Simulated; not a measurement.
**AcClO: photoexcited carriers and the lattice**

Aim: how do the phonons, stress and gap of AcClO respond when electrons are lifted over the gap?

Program: an electronic-structure code. Level of theory: DFT LDA, scalar-relativistic, plane waves, PAW. Results are calculated unless marked as measured.

The database entry behind the starting cell is an old determination (1949), so it need not match the best structure at ambient conditions.

## (1) Starting point

It takes space group P4/nmm (No. 129, tetragonal). The conventional cell has a = 4.250 Å, b = 4.250 Å, c = 7.080 Å, α = 90.00°, β = 90.00°, γ = 90.00°. Nearest to Ac lie 4 O at 2.48 Å and 6 Cl at 3.26 to 3.82 Å. Nearest to Cl lie 6 Ac at 3.26 to 3.82 Å and 4 O at 3.32 Å. O has 4 Ac at 2.48 Å nearest. Farther neighbours and most contacts between anions are not listed.

As a file:

```cif
data_structure
_symmetry_space_group_name_H-M 'P 1'
_symmetry_Int_Tables_number 1
_cell_length_a 4.2500
_cell_length_b 4.2500
_cell_length_c 7.0800
_cell_angle_alpha 90.000
_cell_angle_beta 90.000
_cell_angle_gamma 90.000
_cell_volume 127.88
loop_
_atom_site_label
_atom_site_type_symbol
_atom_site_fract_x
_atom_site_fract_y
_atom_site_fract_z
_atom_site_occupancy
Ac1 Ac 0.00000 0.50000 0.18000 1
Ac2 Ac 0.50000 0.00000 0.82000 1
Cl3 Cl 0.00000 0.50000 0.64000 1
Cl4 Cl 0.50000 0.00000 0.36000 1
O5 O 0.00000 0.00000 0.00000 1
O6 O 0.50000 0.50000 0.00000 1
```

## (2) The cell as tabulated

The cell keeps its given size, so that the results do not carry the functional's error in volume. The ions relax in it.

File input.yaml:

```yaml
crystal:
  lattice:
    - [4.25, 0.0, 0.0]
    - [0.0, 4.25, 0.0]
    - [0.0, 0.0, 7.08]
  atoms:
    - { symbol: Ac, position: [0.0, 0.5, 0.18] }
    - { symbol: Ac, position: [0.5, 0.0, 0.82] }
    - { symbol: Cl, position: [0.0, 0.5, 0.64] }
    - { symbol: Cl, position: [0.5, 0.0, 0.36] }
    - { symbol: O, position: [0.0, 0.0, 0.0] }
    - { symbol: O, position: [0.5, 0.5, 0.0] }
kpoints:
  mp_grid: { grid: [6, 6, 4] }
hamiltonian:
  xc: lda
scf:
  occupations: { method: gaussian, width: 0.02 }
output:
  forces: true
  stress: true
  eigenvalues: true
  populations: true
  write_density: true
  write_potential: true
  elf: true
  volumetric_format: npy
relax:
  adjacent_minimum: "off"
  f_tol: 0.001
  max_steps: 60
```

Command:

```console
$ dft run input.yaml --threads 4 --pin off --max-ram 9216MiB --backend cpu --events-out ev --progress --plain --runs-dir out
```

Numbers of over 12 decimals in the logs are rounded to 6 here.

The log of the run:

```text
Warning: output.stress: scf.convergence.dr2_threshold = 1e-9 eV (the default of a walk held to its f_tol) is looser than the 6e-10 eV advised for a printed stress (1e-10 eV for each atom of the cell: 6). What an SCF threshold leaves in a stress goes as its square root, and in the free energy as the threshold itself, and one threshold admits the most on a small cell: [figures from the program's tests cut] Every solve  [...]
Ac: projections on atomic orbitals take those of the free atom [Xe 4f14] 5d10 5f0 6s2 6p6 6d1 7s2, of charge +0.00 (hamiltonian.pseudopotentials.projection_atoms); the dataset's partial waves leave at most 8.6e-6 of an orbital's norm unspanned inside its sphere
Engine: dft, aarch64-unknown-linux-gnu
Pseudopotentials: kind: paw
Pseudopotential: Ac, paw, valence charge 21, recommended cutoff 590 eV (normal), Ac.paw
Pseudopotential: Cl, paw, valence charge 7, recommended cutoff 420 eV (normal), Cl.paw
Pseudopotential: O, paw, valence charge 6, recommended cutoff 420 eV (normal), O.paw
Functional definition: SPW92
  exchange = slater_x
  correlation = pw_c
Crystal: 6 atoms, lattice volume = 127.883 Å³
Basis set: ecut = 590 eV, 4193 PW (Γ)
Bands: 41, of which v1, the nominal top of the filled ones, is band 34 counted from 1 (33 counted from 0)
Symmetry: 16 space group operations
Space group: P4/nmm (ITA 129), of the structure as read, at distance tolerance 5.0e-5 Å
k-points: 30 of 144
Non-local potential: Ac, projectors of the file, l = 0: 3, l = 1: 3, l = 2: 3, l = 3: 3
Non-local potential: Cl, projectors of the file, l = 0: 2, l = 1: 2, l = 2: 2
Non-local potential: O, projectors of the file, l = 0: 2, l = 1: 2, l = 2: 1
PAW form: soft (Blöchl's): semilocal exchange-correlation on the pseudo side does not see the compensation charge
PAW frozen core: Ac, regenerated for the run's functional, and the local potential with it (the file was generated under x = pbe(κ = 0.804, μ = 0.219515), c = pbe(β = 0.066725))
PAW frozen core: Cl, regenerated for the run's functional, and the local potential with it (the file was generated under x = pbe(κ = 0.804, μ = 0.219515), c = pbe(β = 0.066725))
PAW frozen core: O, regenerated for the run's functional, and the local potential with it (the file was generated under x = pbe(κ = 0.804, μ = 0.219515), c = pbe(β = 0.066725))
PAW one-centre angular grid: Ac, 590 points (default); XC on 64 Gauss nodes
PAW one-centre angular grid: Cl, 110 points (default); XC on 64 Gauss nodes
PAW one-centre angular grid: O, 110 points (default); XC on 64 Gauss nodes
Initial density: superposition of atomic densities (chi_scale 0.1, normalization cell, long waves kept (reshape's long-wave potential 0.03 eV rms))
Initial wavefunctions: pseudopotential atomic-orbital guess
Functional: x = slater, c = lda
SCF iter   1: F=—  HF=-34570.639095 eV  |F-HF|=—  |Δ(HF+E_count)|=         —  Δρ=7.02e-2  dr2=1.58e1  ethr=3.10e-3  ⟨swp⟩=16.8  Hψ=8235  notcnv=0
preconditioner: auto → Resta (q_TF=auto, 2.456 Å⁻¹)  ε∞=4.3  [insulator: Δε(μ)=2.464 eV  Ē_g=12.035 eV  σ=0.020 eV  W_gap=1.00  n_scr=36 (ndim 8)  ℏωp=21.8 eV  f_vac=0.000  D(μ)=0.00/eV (n_scr^D=0)  ε∞_Penn≈4.3]
SCF iter   2: F=—  HF=-34566.452975 eV  |F-HF|=—  |Δ(HF+E_count)|=    4.19e0  Δρ=2.56e-2  dr2=2.48e0  ethr=3.10e-3  ⟨swp⟩=6.3  Hψ=3113  notcnv=0  defer=69
SCF iter   3: F=—  HF=-34565.562442 eV  |F-HF|=—  |Δ(HF+E_count)|=   8.91e-1  Δρ=1.38e-2  dr2=3.93e-1  ethr=3.10e-3  ⟨swp⟩=5.3  Hψ=2530  notcnv=0  defer=69
SCF iter   4: F=—  HF=-34565.423073 eV  |F-HF|=—  |Δ(HF+E_count)|=   1.39e-1  Δρ=8.97e-3  dr2=1.15e-1  ethr=5.77e-4  ⟨swp⟩=5.5  Hψ=2450  notcnv=0  defer=69
SCF iter   5: F=—  HF=-34565.396730 eV  |F-HF|=—  |Δ(HF+E_count)|=   2.63e-2  Δρ=2.54e-3  dr2=6.83e-3  ethr=1.68e-4  ⟨swp⟩=4.8  Hψ=2385  notcnv=0  defer=70
SCF iter   6: F=—  HF=-34565.396417 eV  |F-HF|=—  |Δ(HF+E_count)|=   3.13e-4  Δρ=4.03e-4  dr2=2.47e-4  ethr=1.00e-5  ⟨swp⟩=2.7  Hψ=2173  notcnv=0  defer=69
SCF iter   7: F=—  HF=-34565.396456 eV  |F-HF|=—  |Δ(HF+E_count)|=   3.92e-5  Δρ=8.21e-5  dr2=9.08e-6  ethr=3.63e-7  ⟨swp⟩=2.1  Hψ=1597  notcnv=0  defer=69
SCF iter   8: F=—  HF=-34565.396503 eV  |F-HF|=—  |Δ(HF+E_count)|=   4.69e-5  Δρ=3.07e-5  dr2=1.01e-6  ethr=1.34e-8  ⟨swp⟩=2.0  Hψ=1946  notcnv=0  defer=69
SCF iter   9: F=-34565.396503 eV  HF=-34565.396503 eV  |F-HF|=5.83e-9  |Δ(HF+E_count)|=   3.14e-8  Δρ=5.03e-6  dr2=2.29e-8  ethr=1.47e-10  ⟨swp⟩=23.3  Hψ=13429  notcnv=0
SCF 1 converged in 9 iterations: F = -34565.396503 eV  dr2 = 2.29e-8
  greatest PAW one-centre occupation: 0.994 electrons in one spin orbital (limit 2), on the Ac atom at site 1 (counted from 0), in its partial waves of l = 2
relax step   1: F+E_penalty+E_count = -34565.39650274 eV  Δ(F+E_penalty+E_count) = +0.000e0 eV  max|allowed force component| = 5.443e-1 eV/Å  Δτ_max = 0.0000 Å  (9 SCF iters, dr2 threshold 1.00e-7 eV, accepted)
Initial density: handed on by an earlier stage of this run
Initial wavefunctions: those handed on with the density
iter 1 solved again at ethr=6.14e-4 eV; its pass at ethr=3.10e-3 eV (dr2=4.17e-1 eV) is discarded
SCF iter   1: F=—  HF=-34565.387817 eV  |F-HF|=—  |Δ(HF+E_count)|=         —  Δρ=1.51e-2  dr2=4.29e-1  ethr=6.14e-4  ⟨swp⟩=1.0  Hψ=6201  notcnv=0  defer=60
preconditioner: auto → Resta (q_TF=auto, 2.456 Å⁻¹)  ε∞=3.7  [insulator: Δε(μ)=4.980 eV  Ē_g=13.198 eV  σ=0.020 eV  W_gap=1.00  n_scr=36 (ndim 8)  ℏωp=21.8 eV  f_vac=0.029  D(μ)=0.00/eV (n_scr^D=0)  ε∞_Penn≈3.7]
SCF iter   2: F=—  HF=-34565.284644 eV  |F-HF|=—  |Δ(HF+E_count)|=   1.03e-1  Δρ=6.94e-3  dr2=4.67e-2  ethr=6.14e-4  ⟨swp⟩=3.5  Hψ=1961  notcnv=0  defer=60
SCF iter   3: F=—  HF=-34565.270589 eV  |F-HF|=—  |Δ(HF+E_count)|=   1.41e-2  Δρ=3.23e-3  dr2=1.04e-2  ethr=6.87e-5  ⟨swp⟩=3.8  Hψ=2352  notcnv=0  defer=74
SCF iter   4: F=—  HF=-34565.268052 eV  |F-HF|=—  |Δ(HF+E_count)|=   2.54e-3  Δρ=8.02e-4  dr2=3.91e-4  ethr=1.53e-5  ⟨swp⟩=2.8  Hψ=1888  notcnv=0  defer=74
SCF iter   5: F=—  HF=-34565.267991 eV  |F-HF|=—  |Δ(HF+E_count)|=   6.05e-5  Δρ=1.23e-4  dr2=2.50e-5  ethr=5.75e-7  ⟨swp⟩=2.8  Hψ=2372  notcnv=0  defer=74
SCF iter   6: F=-34565.267993 eV  HF=-34565.267993 eV  |F-HF|=1.72e-7  |Δ(HF+E_count)|=   2.08e-6  Δρ=2.66e-5  dr2=1.12e-6  ethr=2.72e-8  ⟨swp⟩=21.2  Hψ=13437  notcnv=0
SCF 2 converged in 6 iterations: F = -34565.267993 eV  dr2 = 1.12e-6
relax step   2: F+E_penalty+E_count = -34565.26799319 eV  Δ(F+E_penalty+E_count) = +1.285e-1 eV  max|allowed force component| = 1.649e0 eV/Å  Δτ_max = 0.1169 Å  (6 SCF iters, dr2 threshold 1.85e-5 eV, rejected (line search))
SCF iter   1: F=—  HF=-34565.476797 eV  |F-HF|=—  |Δ(HF+E_count)|=         —  Δρ=1.16e-2  dr2=2.47e-1  ethr=2.93e-3  ⟨swp⟩=5.5  Hψ=3298  notcnv=0  defer=68
preconditioner: auto → Resta (q_TF=auto, 2.456 Å⁻¹)  ε∞=3.8  [insulator: Δε(μ)=4.072 eV  Ē_g=12.979 eV  σ=0.020 eV  W_gap=1.00  n_scr=36 (ndim 8)  ℏωp=21.8 eV  f_vac=0.015  D(μ)=0.00/eV (n_scr^D=0)  ε∞_Penn≈3.8]
SCF iter   2: F=—  HF=-34565.429749 eV  |F-HF|=—  |Δ(HF+E_count)|=   4.70e-2  Δρ=5.51e-3  dr2=2.72e-2  ethr=3.63e-4  ⟨swp⟩=3.1  Hψ=2227  notcnv=0  defer=72
SCF iter   3: F=—  HF=-34565.422688 eV  |F-HF|=—  |Δ(HF+E_count)|=   7.06e-3  Δρ=2.51e-3  dr2=6.06e-3  ethr=4.00e-5  ⟨swp⟩=3.6  Hψ=2118  notcnv=0  defer=72
SCF iter   4: F=—  HF=-34565.421057 eV  |F-HF|=—  |Δ(HF+E_count)|=   1.63e-3  Δρ=6.11e-4  dr2=2.38e-4  ethr=8.91e-6  ⟨swp⟩=2.5  Hψ=1848  notcnv=0  defer=72
SCF iter   5: F=—  HF=-34565.420994 eV  |F-HF|=—  |Δ(HF+E_count)|=   6.26e-5  Δρ=8.77e-5  dr2=1.66e-5  ethr=3.51e-7  ⟨swp⟩=2.9  Hψ=2303  notcnv=0  defer=72
SCF iter   6: F=—  HF=-34565.421040 eV  |F-HF|=—  |Δ(HF+E_count)|=   4.56e-5  Δρ=2.27e-5  dr2=8.77e-7  ethr=2.44e-8  ⟨swp⟩=2.0  Hψ=1542  notcnv=0  defer=72
SCF iter   7: F=-34565.421040 eV  HF=-34565.421040 eV  |F-HF|=9.39e-9  |Δ(HF+E_count)|=   2.21e-9  Δρ=6.69e-6  dr2=5.23e-8  ethr=1.47e-10  ⟨swp⟩=19.5  Hψ=10950  notcnv=0
SCF 3 converged in 7 iterations: F = -34565.421040 eV  dr2 = 5.23e-8
relax step   3: F+E_penalty+E_count = -34565.42103960 eV  Δ(F+E_penalty+E_count) = -2.454e-2 eV  max|allowed force component| = 5.755e-2 eV/Å  Δτ_max = 0.0340 Å  (7 SCF iters, dr2 threshold 1.00e-7 eV, accepted)
[...]
relax step   4: F+E_penalty+E_count = -34565.42181274 eV  Δ(F+E_penalty+E_count) = -7.731e-4 eV  max|allowed force component| = 2.660e-2 eV/Å  Δτ_max = 0.0077 Å  (4 SCF iters, dr2 threshold 2.07e-7 eV, accepted)
[...]
relax step   5: F+E_penalty+E_count = -34565.42206241 eV  Δ(F+E_penalty+E_count) = -2.497e-4 eV  max|allowed force component| = 7.102e-4 eV/Å  Δτ_max = 0.0075 Å  (5 SCF iters, dr2 threshold 4.42e-8 eV, accepted)
iter 1 solved again at ethr=1.51e-11 eV; its pass at ethr=3.10e-3 eV (dr2=1.02e-8 eV) is discarded
SCF iter   1: F=—  HF=-34565.422062 eV  |F-HF|=—  |Δ(HF+E_count)|=         —  Δρ=2.95e-6  dr2=1.02e-8  ethr=1.51e-11  ⟨swp⟩=1.0  Hψ=3180  notcnv=0
preconditioner: auto → Resta (q_TF=auto, 2.456 Å⁻¹)  ε∞=3.8  [insulator: Δε(μ)=4.330 eV  Ē_g=13.052 eV  σ=0.020 eV  W_gap=1.00  n_scr=36 (ndim 8)  ℏωp=21.8 eV  f_vac=0.020  D(μ)=0.00/eV (n_scr^D=0)  ε∞_Penn≈3.8]
SCF iter   2: F=—  HF=-34565.422062 eV  |F-HF|=—  |Δ(HF+E_count)|=  7.28e-12  Δρ=1.76e-6  dr2=3.97e-9  ethr=1.51e-11  ⟨swp⟩=1.0  Hψ=1160  notcnv=0
SCF iter   3: F=-34565.422062 eV  HF=-34565.422062 eV  |F-HF|=3.13e-10  |Δ(HF+E_count)|=  4.00e-10  Δρ=6.33e-7  dr2=4.55e-10  ethr=1.47e-12  ⟨swp⟩=6.0  Hψ=7680  notcnv=0
SCF 6 converged in 3 iterations: F = -34565.422062 eV  dr2 = 4.55e-10
relax step   6: F+E_penalty+E_count = -34565.42206241 eV  Δ(F+E_penalty+E_count) = -1.572e-9 eV  max|allowed force component| = 7.117e-4 eV/Å  Δτ_max = 0.0000 Å  (3 SCF iters, accepted)
SCF converged after 3 iterations
Free energy (F): -34565.422062 eV
Harris-Foulkes:  -34565.422062 eV  (|F-HF|=3.13e-10)
Internal energy: -34565.422062 eV  (E = F + TS)
E sigma→0 (E₀):  -34565.422062 eV
Fermi energy:    10.923936 eV
--- Per-component energies (eV) ---
  E_band       = -1236.415173
  E_kinetic    = 1470.031956
  E_local      = -8529.067069  (includes V_loc(G=0)·N_el)
  E_nonlocal   = 1437.956881
  E_hartree    = 3109.338401
  E_xc         = -1587.419123
  E_vxc        = -884.968714  (∫ρ·V_xc dr)
  E_paw        = -24139.279769  (= ΣΔE_a)
  E_vpaw       = -949.046178  (= ΣTr[D̂ρ^β])
  E_aug_tail   = 0.001934  (compensation charges beyond the density's cutoff)
  E_ewald      = -6328.279296
  E_core_change = 1.294021  (= ΣΔE_core)
  E_smearing   = -0.000000  (= −TS)
  E_closure    = -0.000000  (closes the sum)
  Σ components = -34565.422062   (vs F -34565.422062, Δ=0.00e0)
--- Forces (eV/Å), atoms counted from 1 ---
  atom   1  Ac     0.00000000     0.00000000     0.00027014
  atom   2  Ac     0.00000000     0.00000000    -0.00027014
  atom   3  Cl     0.00000000     0.00000000    -0.00071169
  atom   4  Cl     0.00000000     0.00000000     0.00071169
  atom   5  O      0.00000000     0.00000000    -0.00000000
  atom   6  O      0.00000000     0.00000000    -0.00000000
  max |Σ_I F_I| component: 1.39e-16 eV/Å
--- Stress (GPa, compression-positive) ---
       -4.178396       0.000000       0.000000
        0.000000      -4.178396       0.000000
        0.000000       0.000000      -3.559176
  P = ⅓ Tr σ = -3.9720 GPa (-39.720 kbar)
--- Band table (eV; the first three rows and the last of 30) ---
  k-point 0: bands = [... 30 lower, 7.6825, 8.3501, 8.7590, 8.7590, 13.0887, 13.5655, 14.4383, 14.7782, ... 3 higher]
  k-point 1: bands = [... 30 lower, 7.7660, 8.1134, 8.7043, 8.7043, 13.3296, 13.9495, 14.7386, 14.8255, ... 3 higher]
  k-point 2: bands = [... 30 lower, 7.8690, 7.8690, 8.6339, 8.6339, 13.9239, 14.0170, 14.6263, 14.8823, ... 3 higher]
  k-point 29: bands = [... 30 lower, 8.2666, 8.2666, 8.5853, 8.5853, 15.2668, 15.2668, 15.4165, 15.4165, ... 3 higher]
--- Relaxed structure (6 steps of the walk, 5 accepted, 0 SCFs on fresh bases) ---
  F+E_penalty+E_count = -34565.42206241 eV   max|allowed force component| = 7.117e-4 eV/Å
  atoms:
    - { symbol: Ac, position: [0, 0.5, 0.176165] }
    - { symbol: Ac, position: [0.5, 0, 0.823835] }
    - { symbol: Cl, position: [0, 0.5, 0.633051] }
    - { symbol: Cl, position: [0.5, 0, 0.366949] }
    - { symbol: O, position: [0, 0, -1.6334496007314567e-19] }
    - { symbol: O, position: [0.5, 0.5, -1.6334496007314567e-19] }
--- Löwdin populations: 6 sites ---
  site symbol       q [e]
     0     Ac     20.4408
     1     Ac     20.4408
     2     Cl      7.1274
     3     Cl      7.1274
     4      O      6.3906
     5      O      6.3906
  spilling = 0.001214 (of n_electrons = 68.000000)
```

Run time: 23 s. Hardware: 4 threads of Arm Neoverse V2, shared host; peak memory 0.83 GiB.

The steps of the relaxation:

| step | energy less that of the first step (eV) | largest force component (eV/Å) |
| --- | --- | --- |
| 1 | 0.0000 | 0.5443 |
| 2 | 0.1285 | 1.6487 |
| 3 | -0.0245 | 0.0576 |
| 4 | -0.0253 | 0.0266 |
| 5 | -0.0256 | 0.0007 |
| 6 | -0.0256 | 0.0007 |

Relaxation step 2 was tried and not accepted.

Forces are held to the 16 operations that the run works with; a distortion that breaks them can't arise in this run.

The atoms that moved most (Å):

| atom | dx | dy | dz | length |
| --- | --- | --- | --- | --- |
| Cl4 | 0.000 | 0.000 | 0.049 | 0.049 |
| Cl3 | 0.000 | 0.000 | -0.049 | 0.049 |
| Ac1 | 0.000 | 0.000 | -0.027 | 0.027 |
| Ac2 | 0.000 | 0.000 | 0.027 | 0.027 |

Final coordinates:

```xyz
6
Lattice="4.2500 0.0000 0.0000 0.0000 4.2500 0.0000 0.0000 0.0000 7.0800" Properties=species:S:1:pos:R:3 pbc="T T T"
Ac    0.0000    2.1250    1.2472
Ac    2.1250    0.0000    5.8328
Cl    0.0000    2.1250    4.4820
Cl    2.1250    0.0000    2.5980
O     0.0000    0.0000    0.0000
O     2.1250    2.1250    0.0000
```

This step gave:

```
free energy                         : -34565.4221 eV
pressure                            : -3.972 GPa
energy per atom                     : -5760.9037 eV
volume per atom                     : 21.31 Å³/atom
VBM k                               : 0.1667, 0.1667, 0
CBM k                               : 0, 0, 0
gap on the ground-state mesh        : 4.330 eV
direct gap on the ground-state mesh : 4.330 eV
```

ELF in the ac plane at fractional y = 0.000, with atoms of Ac and Cl and O within 0.2 Å of it. It is the smooth field of the valence electrons, not physical close to the nuclei.

Values, 23 rows by 14 columns, each cell a mean:
```
0.57 0.75 0.75 0.37 0.24 0.53 0.70 0.73 0.66 0.41 0.23 0.52 0.79 0.69
0.80 0.79 0.56 0.27 0.44 0.65 0.64 0.61 0.65 0.61 0.34 0.32 0.69 0.80
0.71 0.58 0.27 0.32 0.62 0.53 0.22 0.12 0.32 0.62 0.53 0.24 0.38 0.64
0.38 0.25 0.16 0.45 0.66 0.37 0.04 0.00 0.10 0.54 0.62 0.32 0.16 0.30
0.10 0.08 0.17 0.53 0.69 0.43 0.08 0.02 0.17 0.58 0.67 0.40 0.10 0.08
0.03 0.03 0.14 0.50 0.71 0.63 0.45 0.36 0.51 0.69 0.67 0.36 0.07 0.03
0.02 0.02 0.08 0.34 0.63 0.70 0.68 0.67 0.69 0.69 0.55 0.22 0.04 0.02
0.02 0.02 0.03 0.11 0.29 0.47 0.55 0.56 0.53 0.41 0.22 0.06 0.02 0.02
0.02 0.02 0.02 0.03 0.07 0.14 0.19 0.20 0.17 0.11 0.06 0.02 0.02 0.02
0.01 0.01 0.02 0.04 0.10 0.18 0.24 0.25 0.22 0.15 0.08 0.03 0.02 0.01
0.01 0.02 0.05 0.18 0.40 0.60 0.69 0.71 0.67 0.53 0.32 0.11 0.03 0.01
0.01 0.03 0.15 0.44 0.71 0.83 0.87 0.88 0.86 0.80 0.63 0.32 0.08 0.02
0.02 0.06 0.31 0.64 0.82 0.86 0.83 0.81 0.85 0.85 0.77 0.54 0.19 0.04
0.02 0.10 0.44 0.74 0.85 0.82 0.63 0.48 0.71 0.86 0.82 0.66 0.28 0.05
0.02 0.11 0.46 0.76 0.86 0.81 0.52 0.32 0.64 0.86 0.84 0.68 0.30 0.06
0.02 0.08 0.37 0.71 0.85 0.85 0.74 0.65 0.78 0.87 0.82 0.61 0.22 0.05
0.02 0.04 0.17 0.50 0.76 0.85 0.85 0.85 0.85 0.83 0.69 0.37 0.10 0.03
0.06 0.05 0.07 0.21 0.50 0.72 0.79 0.80 0.77 0.66 0.39 0.14 0.06 0.06
0.26 0.20 0.10 0.07 0.15 0.35 0.49 0.54 0.46 0.27 0.11 0.07 0.14 0.23
0.62 0.55 0.36 0.15 0.06 0.08 0.13 0.15 0.11 0.07 0.08 0.22 0.45 0.59
0.81 0.78 0.66 0.39 0.12 0.04 0.03 0.03 0.03 0.05 0.20 0.50 0.72 0.80
0.67 0.78 0.78 0.54 0.18 0.06 0.07 0.08 0.06 0.07 0.29 0.66 0.80 0.74
0.35 0.67 0.80 0.52 0.16 0.18 0.34 0.41 0.29 0.13 0.26 0.67 0.79 0.57
```
Columns run along a (4.2 Å), rows up along c (7.1 Å). Atoms in or near the plane, at fractional coordinates: Ac at (0.50, 0.82), Cl at (0.50, 0.37), O at (0.00, 0.00).

Electrostatic potential energy in the ac plane at fractional y = 0.000, with atoms of Ac and Cl and O within 0.2 Å of it. With pseudopotentials it is smooth inside the atoms' cores, unlike the true potential.

Values in eV, 23 rows by 14 columns, each cell a mean:
```
-37 -25   1   9   4  -5 -13 -16 -10  -1   6   9 -10 -29
-14  -4   8   6  -6 -28 -66 -78 -53 -17  -1   8   5  -9
 12  12   9   1 -19 -80 -72 -51 -86 -55 -11   5  11  12
 14  12   8  -3 -31 -89 -22  14 -58 -74 -18   2  10  13
 13  12   8  -2 -26 -92 -50  -6 -76 -70 -16   3  10  13
 13  12   9   2 -12 -52 -85 -84 -80 -32  -6   5  10  12
 13  12  10   6  -1 -14 -30 -39 -25  -9   2   8  11  13
 14  13  12  10   7   3  -1  -3   0   4   8  11  13  14
 14  14  13  12  11   9   7   7   8   9  11  13  14  14
 15  15  14  14  13  12  11  11  12  12  13  14  14  15
 15  15  15  14  14  12  11  10  11  13  14  15  15  15
 15  15  15  14  12   7   0  -3   3  10  13  15  15  15
 15  15  15  13   8 -10 -26 -31 -22  -2  10  14  15  15
 15  15  14  12   1 -26 -41 -45 -38 -15   7  13  14  15
 14  14  14  11  -1 -30 -44 -47 -41 -19   5  13  14  14
 14  14  14  12   4 -20 -37 -40 -33 -10   8  13  14  14
 13  13  14  13  10   1 -11 -15  -7   6  12  13  14  13
 13  13  14  14  13  11   8   7   9  12  13  14  14  13
 13  13  14  14  14  14  13  13  14  14  14  14  14  13
 13  13  14  15  14  14  14  14  14  14  15  15  14  13
 -2   6  14  14  14  13  13  13  13  14  14  14  12   3
-30 -19   6  13  13  11  10  10  10  12  13  13  -4 -24
-47 -31  -3  12  10   7   5   5   5   8  11  10 -15 -37
```
Columns run along a (4.2 Å; values clipped at the 3rd and 97th percentile), rows up along c (7.1 Å). Atoms in or near the plane, at fractional coordinates: Ac at (0.50, 0.82), Cl at (0.50, 0.37), O at (0.00, 0.00).

Valence density in the ac plane at fractional y = 0.000, with atoms of Ac and Cl and O within 0.2 Å of it. It is the smooth field of the valence electrons, not physical close to the nuclei.

Ten steps, logarithmic in the rise over the least value, from '_' (0 e/Å³) to '@' (22 e/Å³), each cell a mean:
```
##**==::::::------::::::++**
++==--::--==++++++--::::--==
::::::::==**%%%%##++--::::::
......::==##%%@@%%**==::....
__....::==##%%%%%%++--::..__
____..::--++**##**==--..____
______..::--======--::..____
________..::::..::....______
__________....__....________
__________....::....________
________....::::::....______
______....::------::..______
______..::========--::..____
____....--====--====::..____
____..::--==--::====--..____
____....--==========::..____
______..::--====--::....____
______....::::::::....______
....____............____....
::::....______________....::
==--::..____________....::--
**++--::..__..........::==**
##**==::....::::......--++##
```
Columns run along a (4.2 Å), rows up along c (7.1 Å). Atoms in or near the plane, at fractional coordinates: Ac at (0.50, 0.82), Cl at (0.50, 0.37), O at (0.00, 0.00).

(Part 1 of 2 ends here.)

[Launcher and loader lines and one remark on files are left out of these logs.]

[Logs are printed without paths, hosts, clocks, repeated set-up lines and the standing remarks that a program may print on its own settings, such as how far it seeks lower states.]

[Hosts, paths, dates, database ids (printed as entryN), source tags and the programs' standing remarks are cut or masked in the printed files.]
